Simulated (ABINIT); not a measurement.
**Selenium (P3_121, 3 atoms a cell): G0W0 with and without spin-orbit coupling**

Aim: spinor G0W0 for Selenium (P3_121, 3 atoms a cell) beside the scalar-relativistic result.

Method: PBE and many-body steps on it, plane waves, in ABINIT 10.8.3.

**The experiments to reproduce.**

- Gap 1.68 eV: quasiparticle gap from dI/dV; STS; 78 K; film (ultrathin trigonal Se film on Te film) (“Selenium / Tellurium Two-Dimensional Structures: from Isovalent Se Dopants in Te to Atomically Thin Se Films”, 2023, arxiv:2307.02723).

- Gap 1.95 ± 0.04 eV: optical gap from Tauc plot, consistent with EQE derivative; UV-vis absorption; film (evaporated film annealed at 200 C for 2 min) (“Ultrathin high band gap solar cells with improved efficiencies from the world’s oldest photovoltaic material”, 2017, pmc:5613033).

Report form: the programs' logs are mostly left out.

## (1) The structure

Symmetry: P3_121, No. 152, trigonal system. Conventional cell: a = 4.366 Å, b = 4.366 Å, c = 4.954 Å, α = 90.00°, β = 90.00°, γ = 120.00°. Nearest to Se lie 2 Se at 2.37 Å.

The cell and positions come from the Crystallography Open Database and are kept as given unless a step says otherwise.

## (2) Empty states on the mesh, 3×3×2 mesh, 100 bands

This step: ABINIT 10.8.3; DFT, PBE, plane waves, norm-conserving pseudopotentials.

The sums over transitions need many empty states on a uniform mesh; this step solves for them.

Input file run.abi:

```
acell 3*1.0 Angstrom
rprim 
  4.366199999998 0.000000000000 0.000000000000
  -2.183099999999 3.781240118002 0.000000000000
  0.000000000000 0.000000000000 4.953600000000
ntypat 1
znucl 34
natom 3
typat 1 1 1
xred 
  0.225400000000 0.000000000000 0.333333333333
  0.000000000000 0.225400000000 0.666666666667
  0.774600000000 0.774600000000 -0.000000000000
pp_dirpath "pseudos"
pseudos "Se.upf"
ecut 48
ngkpt 3 3 2
nshiftk 1
shiftk 0 0 0
kptopt 1
chksymbreak 0
iscf -2
irdden 1
istwfk *1
nband 100
nbdbuf 8
tolwfr 1e-09
nstep 60
prtvol 0
indata_prefix "in"
outdata_prefix "out"
tmpdata_prefix "tmp"
```

On the command line:

```console
$ OMP_NUM_THREADS=1 mpirun -n 4 abinit run.abi > log
```

Run time: 37 s. Hardware: 4 MPI ranks of Arm Neoverse V2, shared host; peak memory 0.4 GiB; 2.5 min of CPU time.

This step gave:

```
gap                                                           : 1.261 eV
k of the valence top                                          : 0.3333, 0.3333, 0.5
k of the conduction bottom                                    : 0.3333, 0.3333, 0.5
least direct gap                                              : 1.261 eV
k points computed                                             : 6
lowest point of the top converged band, above the valence top : 37.47 eV
```

On this mesh the gap is 1.261 eV.

The density comes from a self-consistent run that is not shown.

## (3) Screening, 3×3×2 mesh, 92 bands, screening to 98 eV

The RPA dielectric matrix is built and inverted for each q.

This step: RPA screening on PBE, plane waves, norm-conserving pseudopotentials.

Changes to run.abi since step 2:

```diff
@@ -21,10 +21,11 @@
 chksymbreak 0
-iscf -2
-irdden 1
 istwfk *1
-nband 100
-nbdbuf 8
-tolwfr 1e-09
-nstep 60
-prtvol 0
+occopt 1
+irdwfk 1
+optdriver 3
+nband 92
+ecuteps 3.6
+inclvkb 0
+awtr 1
+symchi 1
 indata_prefix "in"
```

Run time: 25 s. Hardware: 4 MPI ranks; peak memory 1.5 GiB; 99 s of CPU time.

This step gave:

* ε∞ with local fields, on this mesh, along the program's q direction: 19.34
* the same without local fields: 22.10
* plasma frequency: 34.84 eV
* plane waves in the screening matrix: 175

Local fields lower ε∞ by 12 %. On a Γ-centred mesh this coarse the value itself is usually too large, while a short band sum pulls it down.

## (4) Scalar-relativistic

The self-energy is evaluated for the states that the input lists, and the levels follow from it, in one-shot runs by the linearised quasiparticle equation.

This step: G0W0 on PBE, plane waves, norm-conserving pseudopotentials.

Changes to run.abi since step 3:

```diff
@@ -24,8 +24,17 @@
 irdwfk 1
-optdriver 3
+optdriver 4
 nband 92
+gwcalctyp 0
+ecutsigx 48
+symsigma 1
+nkptgw 2
+kptgw 
+  0.3333333333 0.3333333333 0.5000000000
+  0.0000000000 0.0000000000 0.0000000000
+bdgw 
+  35 39
+  34 38
 ecuteps 3.6
-inclvkb 0
-awtr 1
-symchi 1
+irdscr 1
+ppmodel 1
 indata_prefix "in"
```

Wall time 5.7 s (4 MPI ranks); peak memory 1.1 GiB.

Numbers from this step:

| Quantity | Value |
| --- | --- |
| G0W0 gap on the points computed | 1.884 eV |
| starting gap on the mesh | 1.261 eV |
| k of the valence top | 0.3333, 0.3333, 0.5 |
| k of the conduction bottom | 0.3333, 0.3333, 0.5 |
| Z at the valence top | 0.789 |
| Z at the conduction bottom | 0.793 |
| least direct G0W0 gap on the computed points | 1.884 eV |

The gap on the mesh goes from 1.26 eV to 1.88 eV, a correction of +0.62 eV.

## (5) Empty states on the mesh, 3×3×2 mesh, 202 bands

This step: DFT, PBE with spin-orbit coupling, plane waves, norm-conserving pseudopotentials.

Changes to run.abi since step 4:

```diff
@@ -16,2 +16,3 @@
 ecut 48
+nspinor 2
 ngkpt 3 3 2
@@ -21,20 +22,10 @@
 chksymbreak 0
+iscf -2
+irdden 1
 istwfk *1
-occopt 1
-irdwfk 1
-optdriver 4
-nband 92
-gwcalctyp 0
-ecutsigx 48
-symsigma 1
-nkptgw 2
-kptgw 
-  0.3333333333 0.3333333333 0.5000000000
-  0.0000000000 0.0000000000 0.0000000000
-bdgw 
-  35 39
-  34 38
-ecuteps 3.6
-irdscr 1
-ppmodel 1
+nband 202
+nbdbuf 18
+tolwfr 1e-09
+nstep 60
+prtvol 0
 indata_prefix "in"
```

It took 4 min on 4 MPI ranks; peak memory 0.67 GiB; 16 min of CPU time.

This step gave:

```
gap                                                           : 1.137 eV
k of the valence top                                          : 0.3333, 0.3333, 0.5
k of the conduction bottom                                    : 0.3333, 0.3333, 0.5
least direct gap                                              : 1.137 eV
k points computed                                             : 6
lowest point of the top converged band, above the valence top : 37.35 eV
```

On this mesh the gap is 1.137 eV.

The density comes from a self-consistent run that is not shown, made with spin-orbit coupling and fully relativistic files.

## (6) Screening, 3×3×2 mesh, 184 bands, screening to 98 eV

This step: RPA screening on PBE with spin-orbit coupling, plane waves, norm-conserving pseudopotentials.

Changes to run.abi since step 5:

```diff
@@ -22,10 +22,11 @@
 chksymbreak 0
-iscf -2
-irdden 1
 istwfk *1
-nband 202
-nbdbuf 18
-tolwfr 1e-09
-nstep 60
-prtvol 0
+occopt 1
+irdwfk 1
+optdriver 3
+nband 184
+ecuteps 3.6
+inclvkb 0
+awtr 1
+symchi 1
 indata_prefix "in"
```

The job ended after 4.3 min (4 MPI ranks; peak memory 5.1 GiB; 17 min of CPU time).

This step gave:

```yaml
eps_infinity_with_local_fields_on_this_mesh_along_the_program_s_q_direction: 19.96
the_same_without_local_fields: 22.75
plasma_frequency: 34.84 eV
plane_waves_in_the_screening_matrix: 175
```

## (7) With spin-orbit coupling

This step: G0W0 on PBE with spin-orbit coupling, plane waves, norm-conserving pseudopotentials.

Changes to run.abi since step 6:

```diff
@@ -25,8 +25,17 @@
 irdwfk 1
-optdriver 3
+optdriver 4
 nband 184
+gwcalctyp 0
+ecutsigx 48
+symsigma 0
+nkptgw 2
+kptgw 
+  0.3333333333 0.3333333333 0.5000000000
+  0.0000000000 0.0000000000 0.0000000000
+bdgw 
+  69 75
+  69 76
 ecuteps 3.6
-inclvkb 0
-awtr 1
-symchi 1
+irdscr 1
+ppmodel 1
 indata_prefix "in"
```

The job ended after 71 s (4 MPI ranks; peak memory 3 GiB; 4.7 min of CPU time).

This step gave:

```
G0W0 gap on the points computed              : 1.752 eV
starting gap on the mesh                     : 1.137 eV
k of the valence top                         : 0.3333, 0.3333, 0.5
k of the conduction bottom                   : 0.3333, 0.3333, 0.5
Z at the valence top                         : 0.789
Z at the conduction bottom                   : 0.793
least direct G0W0 gap on the computed points : 1.752 eV
```

Against G0W0 in ABINIT (3×3×2 mesh, 92 bands, screening to 98 eV, Godby-Needs plasmon pole), the gap moves by −0.132 eV.

## (8) Side by side

Times are wall times on 4 MPI ranks of Arm Neoverse V2, shared host, good to a factor of about two. A run's time includes the screening step that it read.

| run | mesh | bands | screening cutoff (eV) | DFT gap (eV) | gap on the mesh (eV) | direct (eV) | ε∞ used | time |
| --- | --- | --- | --- | --- | --- | --- | --- | --- |
| scalar-relativistic | 3×3×2 | 92 | 98 | 1.261 | 1.884 | 1.884 | 19.34 | 30 s |
| with spin-orbit coupling | 3×3×2 | 184 | 98 | 1.137 | 1.752 | 1.752 | 19.96 | 5.5 min |

## (9) Results

```json
{
 "scalar-relativistic": "1.884 eV",
 "with spin-orbit coupling": "1.752 eV",
 "known limits": "not at the basis limit; screening head approximate; no spin-orbit coupling in some runs; coarse k mesh"
}
```

With spin-orbit coupling: −0.132 eV against scalar-relativistic, −0.124 eV of it in the start. Against experiment, by with spin-orbit coupling: the gap of 1.75 eV lies +0.07 eV from the measured 1.68 eV (electronic, 78 K, 2023); the gap of 1.75 eV lies −0.20 eV from the measured 1.95 ± 0.04 eV (optical, 2017). An exciton line or allowed optical edge lies below the quasiparticle gap by the binding energy; a forbidden edge can push the onset above it. These are gaps on the mesh, at modest bands and cutoff. The calculation has static nuclei and no excitons; a measured gap holds zero-point and thermal motion, which mostly lowers it. Bands and cutoff are finite, so the gap is not at the basis limit. The miss can reach some tenths of an eV and take either sign; the mesh is an error of its own. In the G0W0 runs levels were corrected at 2 k points alone, so a gap called «on the mesh» is the least over those, and an edge elsewhere would be missed. The 3×3×2 mesh is coarse for this cell, which bears on the long-range parts of exchange and screening. The long-wavelength limit of the screening leaves out the non-local commutator, which shifts ε∞.

[Paths, hosts, dates, memory and timing lines, banners, echoed tables and standing remarks are left out of the program output.]

[Logs are printed without paths, hosts, clocks, repeated set-up lines and the standing remarks that a program may print on its own settings, such as how far it seeks lower states.]

[Runs of the session that timed out or met a known fault of the program may be left out.]

[Hosts, paths, dates, database ids (printed as entryN), source tags and the programs' standing remarks are cut or masked in the printed files.]

[G0W0 gaps are taken among the corrected bands and points alone; a level outside them can change the order at an edge.]

[Where the unnamed code stands beside ABINIT at settings called matched, ABINIT's density can come from a denser mesh and the files from another edition; pairs whose starting gaps differed by over 0.03 eV were left out, so agreement reads better than it is.]
